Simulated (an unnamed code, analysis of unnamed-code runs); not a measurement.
## A hop of S in LaSF (P4/nmm), charge 0

Wanted: path and barrier of a jump of S in LaSF (P4/nmm) at charge 0. The case: V_S hop (4.1 Å), in a cell of 48 host atoms with 1 S taken out.

Calculated with the unnamed code; plane-wave PAW DFT, r2SCAN; nudged elastic band between two relaxed defect structures.

**1. The starting structure**

The cell holds 47 atoms: 16 La, 15 S and 16 F. Its edges and angles: a = 8.109 Å, b = 8.109 Å, c = 13.942 Å, α = 90.0°, β = 90.0°, γ = 90.0°. It derives from LaSF (space group P4/nmm). Nearest the centre at fractional (0.750, 0.250, 0.674): S10 at 2.03 Å, La32 at 2.19 Å, La43 at 2.19 Å, F34 at 2.43 Å, S33 at 2.93 Å, S44 at 2.93 Å, La31 at 3.57 Å, La7 at 3.57 Å.

The cell's shortest repeat is 8.1 Å.

**2. Relaxation of the start point, charge 0**

A barrier is counted from a minimum, so both ends are relaxed first. Small random displacements break the symmetry of the ideal sites, so that the defect can distort if it gains by it.

File q0.start/input.yaml:

```yaml
crystal:
  lattice:
    - [8.10939414, 0.0, 0.0]
    - [0.0, 8.10939414, 0.0]
    - [0.0, 0.0, 13.94175398]
  atoms:
    - { symbol: La, position: [0.0, 0.25, 0.3850221] }
    - { symbol: La, position: [0.25, 0.0, 0.1149779] }
    - { symbol: S, position: [0.25, 0.0, 0.32582504] }
    - { symbol: S, position: [0.0, 0.25, 0.17417496] }
    - { symbol: F, position: [0.25, 0.25, 0.0] }
    - { symbol: F, position: [0.0, 0.0, 0.0] }
    - { symbol: La, position: [0.0, 0.25, 0.8850221] }
    - { symbol: La, position: [0.25, 0.0, 0.6149779] }
    - { symbol: S, position: [0.25, 0.0, 0.82582504] }
    - { symbol: S, position: [0.0, 0.25, 0.67417496] }
    - { symbol: F, position: [0.25, 0.25, 0.5] }
    - { symbol: F, position: [0.0, 0.0, 0.5] }
    - { symbol: La, position: [0.0, 0.75, 0.3850221] }
    - { symbol: La, position: [0.25, 0.5, 0.1149779] }
    - { symbol: S, position: [0.25, 0.5, 0.32582504] }
    - { symbol: S, position: [0.0, 0.75, 0.17417496] }
    - { symbol: F, position: [0.25, 0.75, 0.0] }
    - { symbol: F, position: [0.0, 0.5, 0.0] }
    - { symbol: La, position: [0.0, 0.75, 0.8850221] }
    - { symbol: La, position: [0.25, 0.5, 0.6149779] }
    - { symbol: S, position: [0.25, 0.5, 0.82582504] }
    - { symbol: S, position: [0.0, 0.75, 0.67417496] }
    - { symbol: F, position: [0.25, 0.75, 0.5] }
    - { symbol: F, position: [0.0, 0.5, 0.5] }
    - { symbol: La, position: [0.5, 0.25, 0.3850221] }
    - { symbol: La, position: [0.75, 0.0, 0.1149779] }
    - { symbol: S, position: [0.75, 0.0, 0.32582504] }
    - { symbol: S, position: [0.5, 0.25, 0.17417496] }
    - { symbol: F, position: [0.75, 0.25, 0.0] }
    - { symbol: F, position: [0.5, 0.0, 0.0] }
    - { symbol: La, position: [0.5, 0.25, 0.8850221] }
    - { symbol: La, position: [0.75, 0.0, 0.6149779] }
    - { symbol: S, position: [0.75, 0.0, 0.82582504] }
    - { symbol: F, position: [0.75, 0.25, 0.5] }
    - { symbol: F, position: [0.5, 0.0, 0.5] }
    - { symbol: La, position: [0.5, 0.75, 0.3850221] }
    - { symbol: La, position: [0.75, 0.5, 0.1149779] }
    - { symbol: S, position: [0.75, 0.5, 0.32582504] }
    - { symbol: S, position: [0.5, 0.75, 0.17417496] }
    - { symbol: F, position: [0.75, 0.75, 0.0] }
    - { symbol: F, position: [0.5, 0.5, 0.0] }
    - { symbol: La, position: [0.5, 0.75, 0.8850221] }
    - { symbol: La, position: [0.75, 0.5, 0.6149779] }
    - { symbol: S, position: [0.75, 0.5, 0.82582504] }
    - { symbol: S, position: [0.5, 0.75, 0.67417496] }
    - { symbol: F, position: [0.75, 0.75, 0.5] }
    - { symbol: F, position: [0.5, 0.5, 0.5] }
basis:
  ecutwfc: 500
  xc_grid: 2
hamiltonian:
  xc: r2scan
kpoints:
  mp_grid: { grid: [1, 1, 1] }
scf:
  occupations: { method: fixed }
  max_iter: 100
output:
  forces: true
relax:
  f_tol: 0.02
  max_steps: 70
  random_displacement: { amplitude: 0.03, seed: 1322 }
```

On the command line:

```sh
$ dft run input.yaml --threads 8 --pin off --max-ram 14131MiB --backend cpu --events-out ev --progress --plain --runs-dir out
```

Numbers of over 12 decimals in the logs are rounded to 6 here.

What it wrote:

```text
[... repeated set-up lines and file paths are left out, and long positions are rounded to six places ...]
The last accepted step is kept in <dir> (removed where the run ends without a failure and the disk answers)
Engine: dft, aarch64-unknown-linux-gnu
Pseudopotentials: kind: paw
Pseudopotential: La, paw, valence charge 11, recommended cutoff 500 eV (meta_gga), La.paw
Pseudopotential: S, paw, valence charge 6, recommended cutoff 500 eV (meta_gga), S.paw
Pseudopotential: F, paw, valence charge 7, recommended cutoff 500 eV (meta_gga), F.paw
Functional definition: r2SCAN
  parameter k0 = 0.174
  parameter k1 = 0.065
  parameter a1 = 4.9479
  exchange = r2scan_x(k0 = k0, k1 = k1, a1 = a1)
  correlation = r2scan_c
Crystal: 47 atoms, lattice volume = 916.841 Å³
Basis set: ecut = 500 eV, 23179 PW (Γ), exchange–correlation on 120×120×216 points (8 copies of the dense FFT grid, shifted against one another)
Bands: 236, of which v1, the nominal top of the filled ones, is band 189 counted from 1 (188 counted from 0)
Symmetry: 1 space group operations
k-points: 1
Non-local potential: La, projectors of the file, l = 0: 3, l = 1: 2, l = 2: 2, l = 3: 3
Non-local potential: S, projectors of the file, l = 0: 2, l = 1: 2, l = 2: 2
Non-local potential: F, projectors of the file, l = 0: 2, l = 1: 2, l = 2: 1
PAW form: soft (Blöchl's): semilocal exchange-correlation on the pseudo side does not see the compensation charge
PAW frozen core: La, regenerated for the run's functional (the file was generated under x = pbe(κ = 0.804, μ = 0.219515), c = pbe(β = 0.066725))
PAW frozen core: S, regenerated for the run's functional (the file was generated under x = pbe(κ = 0.804, μ = 0.219515), c = pbe(β = 0.066725))
PAW frozen core: F, regenerated for the run's functional (the file was generated under x = pbe(κ = 0.804, μ = 0.219515), c = pbe(β = 0.066725))
PAW one-centre angular grid: La, 974 points (default); XC on 160 Gauss nodes
PAW one-centre angular grid: S, 302 points (default); XC on 160 Gauss nodes
PAW one-centre angular grid: F, 302 points (default); XC on 160 Gauss nodes
Initial density: superposition of atomic densities (neutral atoms: chi_scale 0, normalization atom), corrected by the library's trained network
Initial wavefunctions: pseudopotential atomic-orbital guess
Functional: x = r2scan, c = r2scan; τ floored in thin density (d = 2e-4 eV/Å³)
SCF iter   1: F=—  HF=-126891.252831 eV  |F-HF|=—  |Δ(HF+E_count)|=         —  Δρ=1.17e-2  dr2=2.17e0  dr2_τ=7.01e-1  ethr=1.77e-3  ⟨swp⟩=5.0  Hψ=892  notcnv=0  defer=46
preconditioner: auto → Resta (q_TF=auto, 2.354 Å⁻¹)  ε∞=4.4  [insulator: Δε(μ)=0.054 eV  Ē_g=11.790 eV  n_scr=182 (ndim 8)  ℏωp=21.7 eV  f_vac=0.000  ε∞_Penn≈4.4]
SCF iter   2: F=—  HF=-126892.053241 eV  |F-HF|=—  |Δ(HF+E_count)|=   8.00e-1  Δρ=7.99e-3  dr2=3.66e0  dr2_τ=2.85e-2  ethr=5.74e-4  ⟨swp⟩=4.0  Hψ=447  notcnv=0  defer=44
SCF iter   3: F=—  HF=-126891.979148 eV  |F-HF|=—  |Δ(HF+E_count)|=   7.41e-2  Δρ=4.97e-3  dr2=1.08e0  dr2_τ=9.98e-3  ethr=5.74e-4  ⟨swp⟩=3.0  Hψ=238  notcnv=0  defer=45
SCF iter   4: F=—  HF=-126891.930246 eV  |F-HF|=—  |Δ(HF+E_count)|=   4.89e-2  Δρ=3.73e-3  dr2=8.37e-1  dr2_τ=1.47e-3  ethr=2.86e-4  ⟨swp⟩=2.0  Hψ=259  notcnv=0  defer=44
SCF iter   5: F=—  HF=-126891.862914 eV  |F-HF|=—  |Δ(HF+E_count)|=   6.73e-2  Δρ=2.78e-3  dr2=5.55e-1  dr2_τ=5.86e-4  ethr=2.21e-4  ⟨swp⟩=3.0  Hψ=200  notcnv=0  defer=45
SCF iter   6: F=—  HF=-126891.951397 eV  |F-HF|=—  |Δ(HF+E_count)|=   8.85e-2  Δρ=6.41e-3  dr2=3.25e0  dr2_τ=3.87e-3  ethr=1.47e-4  ⟨swp⟩=3.0  Hψ=199  notcnv=0  defer=45  recentre
SCF iter   7: F=—  HF=-126891.875553 eV  |F-HF|=—  |Δ(HF+E_count)|=   7.58e-2  Δρ=6.15e-3  dr2=2.84e0  dr2_τ=3.24e-3  ethr=1.47e-4  ⟨swp⟩=2.0  Hψ=198  notcnv=0  defer=45
SCF iter   8: F=—  HF=-126891.901040 eV  |F-HF|=—  |Δ(HF+E_count)|=   2.55e-2  Δρ=2.95e-3  dr2=6.61e-1  dr2_τ=8.47e-4  ethr=1.47e-4  ⟨swp⟩=2.0  Hψ=199  notcnv=0  defer=45
SCF iter   9: F=—  HF=-126891.873605 eV  |F-HF|=—  |Δ(HF+E_count)|=   2.74e-2  Δρ=2.74e-3  dr2=5.63e-1  dr2_τ=3.07e-4  ethr=1.47e-4  ⟨swp⟩=1.0  Hψ=252  notcnv=0  defer=44
SCF iter  10: F=—  HF=-126891.845019 eV  |F-HF|=—  |Δ(HF+E_count)|=   2.86e-2  Δρ=2.96e-3  dr2=4.23e-1  dr2_τ=1.04e-3  ethr=1.47e-4  ⟨swp⟩=2.0  Hψ=365  notcnv=0  defer=44
[...]
SCF iter  94: F=—  HF=-126891.860500 eV  |F-HF|=—  |Δ(HF+E_count)|=   6.53e-3  Δρ=2.63e-3  dr2=4.90e-1  dr2_τ=6.25e-4  ethr=1.43e-5  ⟨swp⟩=2.0  Hψ=199  notcnv=0  defer=45
SCF iter  95: F=—  HF=-126891.864078 eV  |F-HF|=—  |Δ(HF+E_count)|=   3.58e-3  Δρ=2.78e-3  dr2=5.13e-1  dr2_τ=7.00e-4  ethr=1.43e-5  ⟨swp⟩=3.0  Hψ=277  notcnv=0  defer=45
SCF iter  96: F=—  HF=-126891.871082 eV  |F-HF|=—  |Δ(HF+E_count)|=   7.00e-3  Δρ=3.14e-3  dr2=5.76e-1  dr2_τ=9.21e-4  ethr=1.43e-5  ⟨swp⟩=3.0  Hψ=218  notcnv=0  defer=45
SCF iter  97: F=—  HF=-126891.863678 eV  |F-HF|=—  |Δ(HF+E_count)|=   7.40e-3  Δρ=3.00e-3  dr2=5.25e-1  dr2_τ=8.04e-4  ethr=1.43e-5  ⟨swp⟩=2.0  Hψ=195  notcnv=0  defer=45
SCF iter  98: F=—  HF=-126891.856463 eV  |F-HF|=—  |Δ(HF+E_count)|=   7.21e-3  Δρ=4.33e-3  dr2=1.30e0  dr2_τ=3.15e-3  ethr=1.43e-5  ⟨swp⟩=1.0  Hψ=476  notcnv=0  recentre
SCF iter  99: F=—  HF=-126891.855400 eV  |F-HF|=—  |Δ(HF+E_count)|=   1.06e-3  Δρ=2.58e-3  dr2=4.14e-1  dr2_τ=4.92e-4  ethr=1.43e-5  ⟨swp⟩=1.0  Hψ=476  notcnv=0
SCF iter 100: F=—  HF=-126891.851912 eV  |F-HF|=—  |Δ(HF+E_count)|=   3.49e-3  Δρ=2.18e-3  dr2=3.52e-1  dr2_τ=3.35e-4  ethr=1.43e-5  ⟨swp⟩=1.0  Hψ=593  notcnv=0
Error: did not converge after 100 iterations: dr2 = 3.52e-1 (threshold 1.00e-5), under the density mixer `msr1`, which `scf.mixing.algorithm: auto` chose by the deck's other keys (type `scf.mixing.algorithm: msr1` to keep it); [...]
```

Run time: 88 s. Hardware: 8 threads of Arm Neoverse N1, shared host; peak memory 1.4 GiB.

Residual by cycle:

cycle, log10 residual and a bar from the least value:
```
        1        0.3 #############################
       10       -0.4 ############
       19       -0.4 ############
       28       -0.9 
       37        0.4 ##############################
       46       -0.3 ##############
       55       -0.3 #############
       64       -0.3 #############
       73       -0.4 ###########
       82       -0.6 ######
       91       -0.3 ##############
      100       -0.5 ##########
```

No converged result was reached; the numbers in the log don't describe the system.

After 100 cycles the residual stands at 0.35, against 0.47 at cycle 51 and a least value of 0.054. The cap of 100 cycles in the input ended the loop.

The program's message: “Error: did not converge after 100 iterations: dr2 = 3.52e-1 (threshold 1.00e-5), under the density mixer `msr1`, which `scf.mixing.algorithm: auto` chose by the deck's other keys (type `scf.mixing.alg …”

**3. Relaxation of the start point, charge 0**

A barrier is counted from a minimum, so both ends are relaxed first. Small random displacements break the symmetry of the ideal sites, so that the defect can distort if it gains by it. A width of 0.01 eV lets levels that lie close at the Fermi energy share an electron.

File q0.start_smeared/input.yaml:

```yaml
crystal:
  lattice:
    - [8.10939414, 0.0, 0.0]
    - [0.0, 8.10939414, 0.0]
    - [0.0, 0.0, 13.94175398]
  atoms:
    - { symbol: La, position: [0.0, 0.25, 0.3850221] }
    - { symbol: La, position: [0.25, 0.0, 0.1149779] }
[... 4 atom lines left out ...]
    - { symbol: La, position: [0.0, 0.25, 0.8850221] }
[... 2 atom lines left out ...]
    - { symbol: S, position: [0.0, 0.25, 0.67417496] }
[... 1 atom line left out ...]
    - { symbol: F, position: [0.0, 0.0, 0.5] }
[... 11 atom lines left out ...]
    - { symbol: F, position: [0.0, 0.5, 0.5] }
[... 6 atom lines left out ...]
    - { symbol: La, position: [0.5, 0.25, 0.8850221] }
    - { symbol: La, position: [0.75, 0.0, 0.6149779] }
    - { symbol: S, position: [0.75, 0.0, 0.82582504] }
    - { symbol: F, position: [0.75, 0.25, 0.5] }
    - { symbol: F, position: [0.5, 0.0, 0.5] }
[... 7 atom lines left out ...]
    - { symbol: La, position: [0.75, 0.5, 0.6149779] }
    - { symbol: S, position: [0.75, 0.5, 0.82582504] }
[... 2 atom lines left out ...]
    - { symbol: F, position: [0.5, 0.5, 0.5] }
basis:
  ecutwfc: 500
  xc_grid: 2
hamiltonian:
  xc: r2scan
kpoints:
  mp_grid: { grid: [1, 1, 1] }
scf:
  occupations: { method: fermi_dirac, width: 0.01 }
  max_iter: 100
output:
  forces: true
relax:
  f_tol: 0.02
  max_steps: 70
  random_displacement: { amplitude: 0.03, seed: 1322 }
```

What it wrote:

```text
[...]
Crystal: 47 atoms, lattice volume = 916.841 Å³
Basis set: ecut = 500 eV, 23179 PW (Γ), exchange–correlation on 120×120×216 points (8 copies of the dense FFT grid, shifted against one another)
Bands: 236, of which v1, the nominal top of the filled ones, is band 189 counted from 1 (188 counted from 0)
Symmetry: 1 space group operations
k-points: 1
[...]
SCF iter   1: F=—  HF=-126891.255360 eV  |F-HF|=—  |Δ(HF+E_count)|=         —  Δρ=1.15e-2  dr2=1.96e0  dr2_τ=7.01e-1  ethr=1.77e-3  ⟨swp⟩=7.0  Hψ=1022  notcnv=0  defer=17
[...]
SCF iter   4: F=—  HF=-126891.954879 eV  |F-HF|=—  |Δ(HF+E_count)|=   5.19e-2  Δρ=3.86e-3  dr2=9.26e-1  dr2_τ=1.46e-3  ethr=3.11e-4  ⟨swp⟩=3.0  Hψ=263  notcnv=0  defer=23
[...]
--- Band table (eV) ---
[...]
--- Relaxed structure (9 steps of the walk, 9 accepted, 0 SCFs on fresh bases) ---
  F+E_penalty+E_count = -126892.84496167 eV   max|allowed force component| = 3.458e-3 eV/Å
  atoms:
    - { symbol: La, position: [-0.000308, 0.249841, 0.379808] }
    - { symbol: La, position: [0.249157, -0.000690, 0.119218] }
    [... 4 atoms left out ...]
    - { symbol: La, position: [-0.000319, 0.249838, 0.881622] }
    [... 2 atoms left out ...]
    - { symbol: S, position: [-0.000318, 0.249851, 0.671984] }
    [... 1 atom left out ...]
    - { symbol: F, position: [-0.000312, -0.002614, 0.500875] }
    [... 11 atoms left out ...]
    - { symbol: F, position: [-0.000311, 0.502304, 0.500862] }
    [... 6 atoms left out ...]
    - { symbol: La, position: [0.499680, 0.249828, 0.901677] }
    - { symbol: La, position: [0.759011, -0.009476, 0.611602] }
    - { symbol: S, position: [0.737917, 0.011595, 0.819084] }
    - { symbol: F, position: [0.732172, 0.249836, 0.516227] }
    [... 8 atoms left out ...]
    - { symbol: La, position: [0.759007, 0.509157, 0.611590] }
    - { symbol: S, position: [0.737888, 0.488056, 0.819068] }
    [... 3 atoms left out ...]
[key lines of the parts left out:]
SCF converged after 2 iterations
Free energy (F): -126892.844962 eV
Fermi energy:    10.952120 eV
```

The job ended after 2.2 min (8 threads; peak memory 1.5 GiB; 13 min of CPU time).

Relaxation path:

```tsv
step	energy less that of the first step (eV)	largest force component (eV/Å)
1	0.0000	0.6910
2	-0.5323	0.6884
3	-0.8856	0.3447
4	-0.9271	0.4098
5	-0.9372	0.3406
6	-0.9676	0.2097
7	-0.9772	0.0216
8	-0.9772	0.0217
9	-0.9776	0.0035
```

The atoms that moved most (Å, from the sites as typed, ahead of the random displacement, the mean shift of all atoms taken out):

```tsv
atom	dx	dy	dz	length
F47	0.000	-0.144	0.225	0.267
F35	0.000	0.144	0.225	0.267
F34	-0.142	0.000	0.224	0.265
F11	0.142	0.000	0.224	0.265
La31	0.000	0.000	0.230	0.230
S44	-0.096	-0.096	-0.097	0.166
S21	0.096	-0.096	-0.097	0.166
S33	-0.095	0.095	-0.097	0.166
```

Neighbours of S10 at the end:

```tsv
atom	distance (Å)
La7	2.923
La43	2.990
La20	2.990
La8	2.990
La32	2.990
F34	3.069
F11	3.069
F12	3.144
F24	3.144
```

This step gave:

```yaml
free_energy: -126892.8450 eV
largest_move_from_the_ideal_geometry_of_this_structure_a_common_shift_of_the_far_atoms_taken_out: 0.2759 Å
```

The relaxation gained 0.978 eV and ended with a largest force component of 0.0035 eV/Å.

**4. Relaxation of the end point, charge 0**

The end point is relaxed in the same cell and settings, so that the two energies compare.

q0.end/input.yaml, as its differences from q0.start_smeared/input.yaml of step 3:

```diff
@@ -11,3 +11,3 @@
 [... 2 atom lines left out ...]
-    - { symbol: S, position: [0.0, 0.25, 0.67417496] }
+    - { symbol: S, position: [-0.5, 0.25, 0.67436] }
 [... 1 atom line left out ...]
```

What it wrote:

```text
[...]
Crystal: 47 atoms, lattice volume = 916.841 Å³
Basis set: ecut = 500 eV, 23179 PW (Γ), exchange–correlation on 120×120×216 points (8 copies of the dense FFT grid, shifted against one another)
Bands: 236, of which v1, the nominal top of the filled ones, is band 189 counted from 1 (188 counted from 0)
Symmetry: 1 space group operations
k-points: 1
[...]
SCF iter   1: F=—  HF=-126891.266562 eV  |F-HF|=—  |Δ(HF+E_count)|=         —  Δρ=1.15e-2  dr2=1.92e0  dr2_τ=7.00e-1  ethr=1.77e-3  ⟨swp⟩=7.0  Hψ=1032  notcnv=0  defer=18
[...]
SCF iter  13: F=-126891.880208 eV  HF=-126891.880208 eV  |F-HF|=5.11e-7  |Δ(HF+E_count)|=   7.71e-7  Δρ=6.15e-6  dr2=1.02e-6  dr2_τ=1.59e-8  ethr=2.65e-9  ⟨swp⟩=3.0  Hψ=666  notcnv=0
SCF 1 converged in 13 iterations: F = -126891.880208 eV  dr2 = 1.02e-6
[...]
[... 3 atoms left out ...]
  max |Σ_I F_I| component: 2.88e-3 eV/Å
--- Relaxed structure (7 steps of the walk, 7 accepted, 0 SCFs on fresh bases) ---
  F+E_penalty+E_count = -126892.84494070 eV   max|allowed force component| = 5.513e-3 eV/Å
  atoms:
    - { symbol: La, position: [-0.000329, 0.249891, 0.382209] }
    - { symbol: La, position: [0.250179, -0.000660, 0.119199] }
    [... 4 atoms left out ...]
    - { symbol: La, position: [-0.000304, 0.249768, 0.901671] }
    [... 2 atoms left out ...]
    - { symbol: S, position: [-0.500279, 0.249888, 0.671984] }
    [... 1 atom left out ...]
    - { symbol: F, position: [-0.000299, 0.017984, 0.516492] }
    [... 11 atoms left out ...]
    - { symbol: F, position: [-0.000301, 0.481924, 0.516285] }
    [... 6 atoms left out ...]
    - { symbol: La, position: [0.499705, 0.249768, 0.881632] }
    - { symbol: La, position: [0.740352, -0.009444, 0.611605] }
    - { symbol: S, position: [0.761469, 0.011591, 0.819050] }
    - { symbol: F, position: [0.767013, 0.249845, 0.516106] }
    [... 8 atoms left out ...]
    - { symbol: La, position: [0.740367, 0.509162, 0.611543] }
    - { symbol: S, position: [0.761459, 0.488033, 0.819078] }
    [... 3 atoms left out ...]
[key lines of the parts left out:]
SCF converged after 7 iterations
Free energy (F): -126892.844941 eV
Fermi energy:    10.952304 eV
```

It took 87 s on 8 threads; peak memory 1.5 GiB; 9.2 min of CPU time.

Relaxation path:

```tsv
step	energy less that of the first step (eV)	largest force component (eV/Å)
1	0.0000	0.6281
2	-0.4985	0.8749
3	-0.8678	0.5052
4	-0.9438	0.2145
5	-0.9602	0.0817
6	-0.9644	0.0408
7	-0.9647	0.0055
```

The atoms that moved most (Å, from the sites as typed, ahead of the random displacement, the mean shift of all atoms taken out):

```tsv
atom	dx	dy	dz	length
F12	0.000	0.147	0.227	0.271
F24	0.000	-0.145	0.224	0.267
F11	-0.142	0.000	0.223	0.264
F34	0.141	0.000	0.222	0.263
La7	0.000	-0.001	0.229	0.229
S33	0.096	0.095	-0.097	0.166
S44	0.096	-0.096	-0.097	0.166
S21	-0.095	-0.096	-0.097	0.166
```

Neighbours of S10 at the end:

```tsv
atom	distance (Å)
La31	2.923
La43	2.990
La32	2.990
La20	2.990
La8	2.990
F34	3.069
F11	3.070
F47	3.143
F35	3.144
```

This step gave:

```
free energy                                                                                       : -126892.8449 eV
largest move from the ideal geometry of this structure, a common shift of the far atoms taken out : 0.2797 Å
```

The relaxation gained 0.965 eV and ended with a largest force component of 0.0055 eV/Å. The end lies within 1 meV of the start.

(Part 1 of 4 ends here.)

[Logs are printed without paths, hosts, clocks, repeated set-up lines and the standing remarks that a program may print on its own settings, such as how far it seeks lower states.]

[Hosts, paths, dates, database ids (printed as entryN), source tags and the programs' standing remarks are cut or masked in the printed files.]
